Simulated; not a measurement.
**Angle-resolved view of the (100) face of fcc Al (4-atom slab)**

Aim: the bands that angle-resolved photoemission would see on the (100) face of fcc Al (4-atom slab), and the vacuum level.

What experiments report for this system:
- Work function, clean Al(100): 4.41 eV (quoted literature experimental value). Quoted in “Microstructure, Corrosion and Mechanical Properties of TiC Particles/Al-5Mg Composite Fillers for Tungsten Arc Welding of 5083 Aluminum Alloy”, 2019, pmc:6766326.
- Band energy, surface-state band bottom at Gamma-bar, energy below Fermi level: 2.76 eV (angle-resolved UPS (He I); sputtered and annealed clean single-crystal surface; Band bottom from a parabolic fit to the photoemission dispersion; Table II credits the experimental values to ref. 10). Quoted in “Theoretical analysis of the electronic structure of the stable and metastable c(2x2) phases of Na on Al(001): Comparison with angle-resolved ultra-violet photoemission spectra”, 1998, arxiv:cond-mat/9808012.

Program: an electronic-structure code. Level of theory: DFT, PBEsol, plane-wave PAW, scalar-relativistic; PAW set soft_1. Results are calculated unless marked as measured.

### Step 1. The starting structure

The cell holds 4 atoms: 4 Al. Cell: a = 2.864 Å, b = 2.864 Å, c = 20.075 Å, α = 90.0°, β = 90.0°, γ = 90.0°. It derives from Al. How the cell was made: stoichiometric; both faces alike; layers: 4. Regions: L1, 1 atom (1 Al); L2, 1 atom (1 Al); L3, 1 atom (1 Al); rest, 1 atom (1 Al). Vacuum lies along c.

### Step 2. Relaxing the atoms

Levels and vacuum steps follow bond lengths, so the atoms are relaxed first. 2 atoms are held to stand for the bulk.

Input file input.yaml:

```yaml
crystal:
  lattice:
    - [2.8637824638, 0.0, 0.0]
    - [0.0, 2.8637824638, 0.0]
    - [0.0, 0.0, 20.075]
  atoms:
    - { symbol: Al, position: [0.0, 0.0, 0.651307597] }
    - { symbol: Al, position: [0.5, 0.5, 0.550435866] }
    - { symbol: Al, position: [0.0, 0.0, 0.449564134] }
    - { symbol: Al, position: [0.5, 0.5, 0.348692403] }
kpoints:
  mp_grid: { grid: [10, 10, 1] }
scf:
  occupations: { method: fermi_dirac, width: 0.05 }
  n_extra_bands: 8
hamiltonian:
  xc: pbesol
  pseudopotentials: { kind: paw, paw: { folder: soft_1 }, xc_functional: pbe }
output:
  forces: true
  write_potential: true
  volumetric_format: []
relax:
  f_tol: 0.03
  max_steps: 45
  constraints: [{ sites: [1, 2] }]
```

The run is started by

```console
$ dft run input.yaml --threads 4 --pin off --max-ram 11264MiB --backend cpu --events-out ev --progress --plain --runs-dir out
```

Numbers of over 12 decimals in the logs are rounded to 6 here.

The program printed:

```text
scf.n_extra_bands = 8 over 6 filled bands (N_el = 12.0): the run solves 14 bands
Engine: dft, x86_64-unknown-linux-gnu
Pseudopotentials: kind: paw
Pseudopotential: Al, paw, valence charge 3, recommended cutoff 420 eV (normal), soft_1/Al.paw
Functional definition: PBEsol
  exchange = pbesol_x
  correlation = pbesol_c
Crystal: 4 atoms, lattice volume = 164.640 Å³
Basis set: ecut = 420 eV, 3239 PW (Γ), exchange–correlation on 40×40×270 points (8 copies of the dense FFT grid, shifted against one another)
Bands: 14, of which v1, the nominal top of the filled ones, is band 6 counted from 1 (5 counted from 0)
Symmetry: 16 space group operations
Space group: P4/nmm (ITA 129), of the structure as read, at distance tolerance 5.5e-5 Å
k-points: 21 of 100
Non-local potential: Al, projectors of the file, l = 0: 2, l = 1: 2, l = 2: 1
PAW form: soft (Blöchl's): semilocal exchange-correlation on the pseudo side does not see the compensation charge
PAW frozen core: Al, regenerated for the run's functional, and the local potential with it (the file was generated under x = pbe(κ = 0.804, μ = 0.219515), c = pbe(β = 0.066725))
PAW one-centre angular grid: Al, 110 points (default); XC on 64 Gauss nodes
Initial density: superposition of atomic densities (neutral atoms: chi_scale 0, normalization atom)
Initial wavefunctions: pseudopotential atomic-orbital guess
Functional: x = pbesol(κ = 0.804, μ = 0.123457), c = pbesol(β = 0.046)
SCF iter   1: F=—  HF=-2097.676504 eV  |F-HF|=—  |Δ(HF+E_count)|=         —  Δρ=1.83e-2  dr2=4.47e0  ethr=3.10e-3  ⟨swp⟩=9.2  Hψ=2619  notcnv=0  defer=6
preconditioner: auto → LDOS  [metal: Δε(μ)=0.044 eV  Ē_g=8.091 eV  σ=0.050 eV  W_gap=0.21  n_scr=10 (ndim 8)  ℏωp=10.0 eV  f_vac=0.432  D(μ)=2.44/eV (n_scr^D=10)  β→1.0]
SCF iter   2: F=—  HF=-2097.073326 eV  |F-HF|=—  |Δ(HF+E_count)|=   6.03e-1  Δρ=9.63e-3  dr2=4.64e-1  ethr=3.10e-3  ⟨swp⟩=3.0  Hψ=694  notcnv=0  defer=40
SCF iter   3: F=—  HF=-2097.022309 eV  |F-HF|=—  |Δ(HF+E_count)|=   5.10e-2  Δρ=1.90e-3  dr2=2.29e-2  ethr=3.10e-3  ⟨swp⟩=2.6  Hψ=490  notcnv=0  defer=40
SCF iter   4: F=—  HF=-2097.016355 eV  |F-HF|=—  |Δ(HF+E_count)|=   5.95e-3  Δρ=5.95e-4  dr2=1.21e-3  ethr=1.91e-4  ⟨swp⟩=2.4  Hψ=590  notcnv=0  defer=44
SCF iter   5: F=—  HF=-2097.016352 eV  |F-HF|=—  |Δ(HF+E_count)|=   3.35e-6  Δρ=1.66e-4  dr2=1.33e-4  ethr=1.01e-5  ⟨swp⟩=2.4  Hψ=428  notcnv=0  defer=44
SCF iter   6: F=-2097.016358 eV  HF=-2097.016358 eV  |F-HF|=4.87e-7  |Δ(HF+E_count)|=   6.14e-6  Δρ=2.08e-5  dr2=1.31e-6  ethr=1.88e-7  ⟨swp⟩=10.5  Hψ=1934  notcnv=0
SCF 1 converged in 6 iterations: F = -2097.016358 eV  dr2 = 1.31e-6
  greatest PAW one-centre occupation: 0.478 electrons in one spin orbital (limit 2), on the Al atom at site 3 (counted from 0), in its partial waves of l = 0
relax step   1: F+E_penalty+E_count = -2097.01635814 eV  Δ(F+E_penalty+E_count) = +0.000e0 eV  max|allowed force component| = 1.151e-1 eV/Å  Δτ_max = 0.0000 Å  (6 SCF iters, dr2 threshold 2.25e-5 eV, accepted)
Initial density: handed on by an earlier stage of this run
Initial wavefunctions: those handed on with the density
iter 1 solved again at ethr=1.10e-4 eV; its pass at ethr=3.10e-3 eV (dr2=1.31e-2 eV) is discarded
SCF iter   1: F=—  HF=-2097.022964 eV  |F-HF|=—  |Δ(HF+E_count)|=         —  Δρ=1.16e-3  dr2=1.24e-2  ethr=1.10e-4  ⟨swp⟩=2.2  Hψ=1571  notcnv=0  defer=44
preconditioner: auto → LDOS  [metal: Δε(μ)=0.167 eV  Ē_g=7.695 eV  σ=0.050 eV  W_gap=0.47  n_scr=10 (ndim 8)  ℏωp=10.0 eV  f_vac=0.446  D(μ)=2.25/eV (n_scr^D=10)  β→1.0]
SCF iter   2: F=—  HF=-2097.021008 eV  |F-HF|=—  |Δ(HF+E_count)|=   1.96e-3  Δρ=6.37e-4  dr2=2.35e-3  ethr=1.04e-4  ⟨swp⟩=2.7  Hψ=401  notcnv=0  defer=44
SCF iter   3: F=—  HF=-2097.020691 eV  |F-HF|=—  |Δ(HF+E_count)|=   3.18e-4  Δρ=1.85e-4  dr2=2.97e-4  ethr=1.96e-5  ⟨swp⟩=2.6  Hψ=389  notcnv=0  defer=44
SCF iter   4: F=—  HF=-2097.020648 eV  |F-HF|=—  |Δ(HF+E_count)|=   4.26e-5  Δρ=5.66e-5  dr2=3.53e-5  ethr=2.48e-6  ⟨swp⟩=1.5  Hψ=305  notcnv=0  defer=44
SCF iter   5: F=—  HF=-2097.020688 eV  |F-HF|=—  |Δ(HF+E_count)|=   4.00e-5  Δρ=9.05e-6  dr2=5.97e-7  ethr=2.94e-7  ⟨swp⟩=1.7  Hψ=344  notcnv=0  defer=44
SCF iter   6: F=-2097.020688 eV  HF=-2097.020688 eV  |F-HF|=6.15e-9  |Δ(HF+E_count)|=   3.40e-8  Δρ=1.55e-6  dr2=1.29e-8  ethr=8.33e-10  ⟨swp⟩=10.3  Hψ=1556  notcnv=0
SCF 2 converged in 6 iterations: F = -2097.020688 eV  dr2 = 1.29e-8
  greatest PAW one-centre occupation: 0.481 electrons in one spin orbital (limit 2), on the Al atom at site 3 (counted from 0), in its partial waves of l = 0
relax step   2: F+E_penalty+E_count = -2097.02068801 eV  Δ(F+E_penalty+E_count) = -4.330e-3 eV  max|allowed force component| = 2.561e-2 eV/Å  Δτ_max = 0.0539 Å  (6 SCF iters, accepted)
NSCF: frozen V_eff on 21 k-points
the band table was solved once a step of the walk had ended and its energy, with any forces and stress, was formed, with the checks that follow a solve (3199 applications of the Hamiltonian). They found nothing against the state; the energy, forces and stress were not computed again (output.eigenvalues in the input reference)
WARN: The output density's exchange-correlation potential varies sharply where the density is thin. Do not read a vacuum level from v_tot or v_xc, or from such a field of the output density. On a cell that repeats whose density bears no net charge and no dipole along the vacuum's axis use v_es (v_loc + v_h of the components); under efield.dipole_correction with no amplitude use v_es + v_field, which holds any externa [...]
SCF converged after 6 iterations
Free energy (F): -2097.020688 eV
Harris-Foulkes:  -2097.020688 eV  (|F-HF|=6.15e-9)
Internal energy: -2097.002054 eV  (E = F + TS)
E sigma→0 (E₀):  -2097.011371 eV
Entropy (-TS):   -0.018634 eV (-4.658 meV/atom)
Fermi energy:    0.600097 eV
--- Per-component energies (eV) ---
  E_band       = -40.799978
  E_kinetic    = 84.290962
  E_local      = -1810.024701  (includes V_loc(G=0)·N_el)
  E_nonlocal   = 40.565278
  E_hartree    = 885.355821
  E_xc         = -146.085566
  E_vxc        = -112.746528  (∫ρ·V_xc dr)
  E_paw        = -1826.580657  (= ΣΔE_a)
  E_vpaw       = -13.596928  (= ΣTr[D̂ρ^β])
  E_aug_tail   = -0.000009  (compensation charges beyond the density's cutoff)
  E_ewald      = 675.400263
  E_core_change = 0.076556  (= ΣΔE_core)
  E_smearing   = -0.018634  (= −TS)
  E_closure    = 0.000000  (closes the sum)
  Σ components = -2097.020688   (vs F -2097.020688, Δ=0.00e0)
--- Forces (eV/Å), atoms counted from 1 ---
  atom   1  Al     0.00000000     0.00000000    -0.02561128
  atom   2  Al     0.00000000     0.00000000     0.20194921
  atom   3  Al     0.00000000     0.00000000    -0.20194921
  atom   4  Al     0.00000000     0.00000000     0.02561128
  max |Σ_I F_I| component: 3.47e-18 eV/Å
--- Band table (eV; the first three rows and the last of 21) ---
  k-point 0: bands = [... 2 lower, -6.4730, -3.7010, -1.3849, 1.9803, 4.0503, 5.2222, 5.4022, 6.3419, ... 4 higher]
  k-point 1: bands = [... 2 lower, -6.2965, -3.5253, -1.2175, 2.1420, 3.8515, 4.2238, 5.1792, 5.4030, ... 4 higher]
  k-point 2: bands = [... 2 lower, -5.7685, -3.0005, -0.7179, 1.0939, 2.4857, 2.6896, 4.4130, 4.7686, ... 4 higher]
  k-point 20: bands = [... 2 lower, -0.4919, -0.4919, -0.4442, -0.4442, 0.9960, 0.9960, 1.4289, 1.4289, ... 4 higher]
--- Relaxed structure (2 steps of the walk, 2 accepted, 0 SCFs on fresh bases) ---
  F+E_penalty+E_count = -2097.02068801 eV   max|allowed force component| = 2.561e-2 eV/Å
  atoms:
    - { symbol: Al, position: [0, 0.0, 0.653991] }
    - { symbol: Al, position: [0.500000, 0.500000, 0.550435866] }
    - { symbol: Al, position: [0.0, 0.0, 0.449564134] }
    - { symbol: Al, position: [0.500000, 0.500000, 0.346009] }
```

Wall time 2.2 s (4 threads of AMD EPYC 9R14 (Zen 4), shared host); peak memory 0.47 GiB.

Relaxation path:

```
step  energy less that of the first step (eV)  largest force component (eV/Å)
   1                                   0.0000                          0.1151
   2                                  -0.0043                          0.0256
```

Forces are held to the 16 operations that the run works with; a distortion that breaks them can't arise in this run.

The atoms that moved most (Å):

```
atom     dx     dy      dz  length
 Al4  0.000  0.000  -0.054   0.054
 Al1  0.000  0.000   0.054   0.054
```

This step gave:

| Quantity | Value |
| --- | --- |
| free energy | -2097.0207 eV |
| energy at zero smearing | -2097.0114 eV |
| smearing term TS | 0.01863 eV |
| Fermi energy | 0.6001 eV |
| symmetry operations | 16 |
| work function, upper face | 4.390 eV |
| work function, lower face | 4.390 eV |

The relaxation ends 1.1 meV an atom lower, with a largest force component of 0.026 eV/Å on the free atoms.

### Step 3. Bands by layer

The main run: bands along the zone's path, each state's share in the top and middle regions, the DOS and the planar potential.

Input file input.yaml:

```yaml
crystal:
  lattice:
    - [2.8637824638, 0.0, 0.0]
    - [0.0, 2.8637824638, 0.0]
    - [0.0, 0.0, 20.075]
  atoms:
    - { symbol: Al, position: [0.0, 0.0, 0.6539909556] }
    - { symbol: Al, position: [0.5, 0.5, 0.550435866] }
    - { symbol: Al, position: [0.0, 0.0, 0.449564134] }
    - { symbol: Al, position: [0.5, 0.5, 0.3460090444] }
kpoints:
  mp_grid: { grid: [14, 14, 1] }
scf:
  occupations: { method: fermi_dirac, width: 0.05 }
  n_extra_bands: 8
hamiltonian:
  xc: pbesol
  pseudopotentials: { kind: paw, paw: { folder: soft_1 }, xc_functional: pbe }
output:
  forces: true
  write_potential: true
  volumetric_format: []
  dos:
    projected: true
    de: 0.05
    e_range: [-30, 12]
    method: { smearing: { sigma: 0.15, scheme: gaussian } }
  eigenstates:
    kpoints:
      - [0.5, 0.5, 0.0]
      - [0.475, 0.475, 0.0]
      - [0.45, 0.45, 0.0]
      - [0.425, 0.425, 0.0]
      - [0.4, 0.4, 0.0]
      - [0.375, 0.375, 0.0]
      # [... 40 more points ...]
      - [0.5, 0.42857143, 0.0]
      - [0.5, 0.46428571, 0.0]
    e_range: [-8.0, 4.0]
    unfold:
      supercell_matrix: [[1, 0, 0], [0, 1, 0], [0, 0, 1]]
      layers:
        axis: 3
        edges: [0.146757, 0.422845, 0.576736, 0.576836, 0.853243]
```

The program printed:

```text
[...]
Crystal: 4 atoms, lattice volume = 164.640 Å³
Basis set: ecut = 420 eV, 3239 PW (Γ), exchange–correlation on 40×40×270 points (8 copies of the dense FFT grid, shifted against one another)
Bands: 14, of which v1, the nominal top of the filled ones, is band 6 counted from 1 (5 counted from 0)
Symmetry: 16 space group operations
[...]
k-points: 36 of 196
[...]
SCF iter   1: F=—  HF=-2097.670992 eV  |F-HF|=—  |Δ(HF+E_count)|=         —  Δρ=1.78e-2  dr2=4.61e0  ethr=3.10e-3  ⟨swp⟩=9.0  Hψ=4465  notcnv=0  defer=6
[...]
SCF iter   8: F=-2097.015258 eV  HF=-2097.015258 eV  |F-HF|=2.21e-10  |Δ(HF+E_count)|=   1.23e-7  Δρ=6.50e-7  dr2=1.80e-9  ethr=8.33e-10  ⟨swp⟩=18.0  Hψ=4455  notcnv=0
SCF 1 converged in 8 iterations: F = -2097.015258 eV  dr2 = 1.80e-9
[...]
NSCF: frozen V_eff on 48 k-points
[...]
SCF converged after 8 iterations
Free energy (F): -2097.015258 eV
[...]
Internal energy: -2096.991671 eV  (E = F + TS)
E sigma→0 (E₀):  -2097.003465 eV
Entropy (-TS):   -0.023588 eV (-5.897 meV/atom)
Fermi energy:    0.694481 eV
[...]
--- Forces (eV/Å), atoms counted from 1 ---
  atom   1  Al     0.00000000     0.00000000    -0.10201388
  atom   2  Al     0.00000000     0.00000000     0.18264837
  atom   3  Al     0.00000000     0.00000000    -0.18264837
  atom   4  Al     0.00000000     0.00000000     0.10201388
  max |Σ_I F_I| component: 0.00e0 eV/Å
--- Band table (eV; the first three rows and the last of 36) ---
  k-point 0: bands = [... 2 lower, -6.4839, -3.7028, -1.3879, 1.9803, 4.0454, 5.2195, 5.3988, 6.3759, ... 4 higher]
  k-point 1: bands = [... 2 lower, -6.3938, -3.6131, -1.3025, 2.0644, 4.1350, 4.6671, 5.3143, 5.4817, ... 4 higher]
  k-point 2: bands = [... 2 lower, -6.1239, -3.3447, -1.0469, 2.2588, 2.7669, 3.9897, 4.4308, 5.5817, ... 4 higher]
  k-point 35: bands = [... 2 lower, -0.4563, -0.4563, -0.4460, -0.4460, 0.9972, 0.9972, 1.4144, 1.4144, ... 4 higher]
```

Elapsed: 1.8 s, on 4 threads; peak memory 0.49 GiB; 6.3 s of CPU time.

Reading the cycles: dr2 is the Hartree energy of the density residual (eV), the measure of convergence; HF is the Harris–Foulkes estimate of the energy, which meets the free energy F at convergence.

Numbers from this step:

```yaml
free_energy: -2097.0153 eV
energy_at_zero_smearing: -2097.0035 eV
smearing_term_ts: 0.02359 eV
fermi_energy: 0.6945 eV
zero_of_energy: Fermi level
share_of_occupied_states_in_no_projected_shell: 0.015 of the occupied states in the window
dos_at_the_fermi_level: 2.622 states/eV/cell
work_function_upper_face: 4.293 eV
work_function_lower_face: 4.293 eV
```

A(k,E), total over k along the path and E. Zero: Fermi level.

Ten even steps from '_' (0.02 eV⁻¹) to '@' (4.16 eV⁻¹), each cell a mean:
```
++==--::::==::::==--________..----..__....++==::____--##--++
..----::++--..==::--::..__..::--....__..::..______..**++::..
::--++====..--::::__..::::::..::....__....________--==--==..
##++**==::==--....____________........::..____..----..--==##
##++----::**::::________________::..::::::..--++--____--**%%
::==..--++::==::________________..::==__..++==::______--**::
----==++--::::::________________..--..::::..________..====--
@@##++..::--__..::______________--::..::..________..==..::@@
==::::::--::____..::..______..::..::..::..________----__==++
::------......____..::::::::::..__..--::..____..==--__::--::
++==::::____....________..________..--....::--++--....==::++
::::......____::__________________::......++==::____==::--::
__....__..______::______________::..::..::..______----::--__
__....__....____..::..______..::..____::::____..--==..==..__
____..::__..________::::::::::..______--::..::====..==::____
____..........__________..__________..::::++++--..----______
____......__....__________________..::__--::....--==________
______::..____::__________________::__..--..::====..________
______......____::______________::..__..::++++--____________
________......__..::..______..::..__....::....______________
________....::______::::::::::..____::....__________________
__________....::________..________......____________________
```
Columns: k along the path (Å⁻¹) from 0 to 3.75; rows upwards: E (eV) from -7.7 to 2.34.

A(k,E), top over k along the path and E. Zero: Fermi level.

Values in eV⁻¹, 12 rows by 16 columns, each cell a mean:
```
0.55 0.39 0.59 0.37 0.51 0.24 0.09 0.16 0.44 0.16 0.27 0.57 0.30 0.13 0.90 0.45
0.58 0.72 0.58 0.43 0.16 0.18 0.29 0.26 0.24 0.17 0.22 0.10 0.11 0.48 0.40 0.59
0.96 0.49 0.52 0.45 0.08 0.03 0.03 0.03 0.15 0.30 0.33 0.46 0.59 0.25 0.24 1.01
0.51 0.56 0.46 0.31 0.17 0.03 0.02 0.03 0.12 0.44 0.27 0.29 0.12 0.07 0.46 0.46
0.73 0.36 0.31 0.13 0.26 0.23 0.09 0.15 0.33 0.29 0.32 0.07 0.07 0.37 0.30 0.75
0.39 0.33 0.09 0.23 0.06 0.19 0.32 0.27 0.08 0.31 0.30 0.24 0.49 0.37 0.44 0.34
0.16 0.22 0.17 0.11 0.22 0.05 0.05 0.04 0.13 0.25 0.29 0.48 0.25 0.29 0.46 0.22
0.06 0.24 0.18 0.06 0.15 0.28 0.19 0.25 0.24 0.06 0.37 0.18 0.35 0.56 0.27 0.04
0.02 0.15 0.17 0.20 0.03 0.08 0.18 0.12 0.04 0.12 0.26 0.66 0.53 0.28 0.12 0.02
0.01 0.08 0.23 0.16 0.15 0.03 0.03 0.03 0.07 0.22 0.25 0.25 0.32 0.18 0.02 0.01
0.01 0.02 0.18 0.18 0.21 0.19 0.07 0.12 0.26 0.11 0.24 0.25 0.11 0.03 0.01 0.01
0.01 0.01 0.10 0.24 0.07 0.16 0.28 0.23 0.05 0.24 0.14 0.03 0.02 0.01 0.01 0.01
```
Columns: k along the path (Å⁻¹) from 0 to 3.75; rows upwards: E (eV) from -7.7 to 2.34.

(Continued in part 2 of 3.)

[Logs are printed without paths, hosts, clocks, repeated set-up lines and the standing remarks that a program may print on its own settings, such as how far it seeks lower states.]

[Hosts, paths, dates, database ids (printed as entryN), source tags and the programs' standing remarks are cut or masked in the printed files.]

[Maps of the electrostatic potential energy from the program leave out the sawtooth potential of an applied field or a dipole correction, so their vacuum need not be flat; work functions include it.]
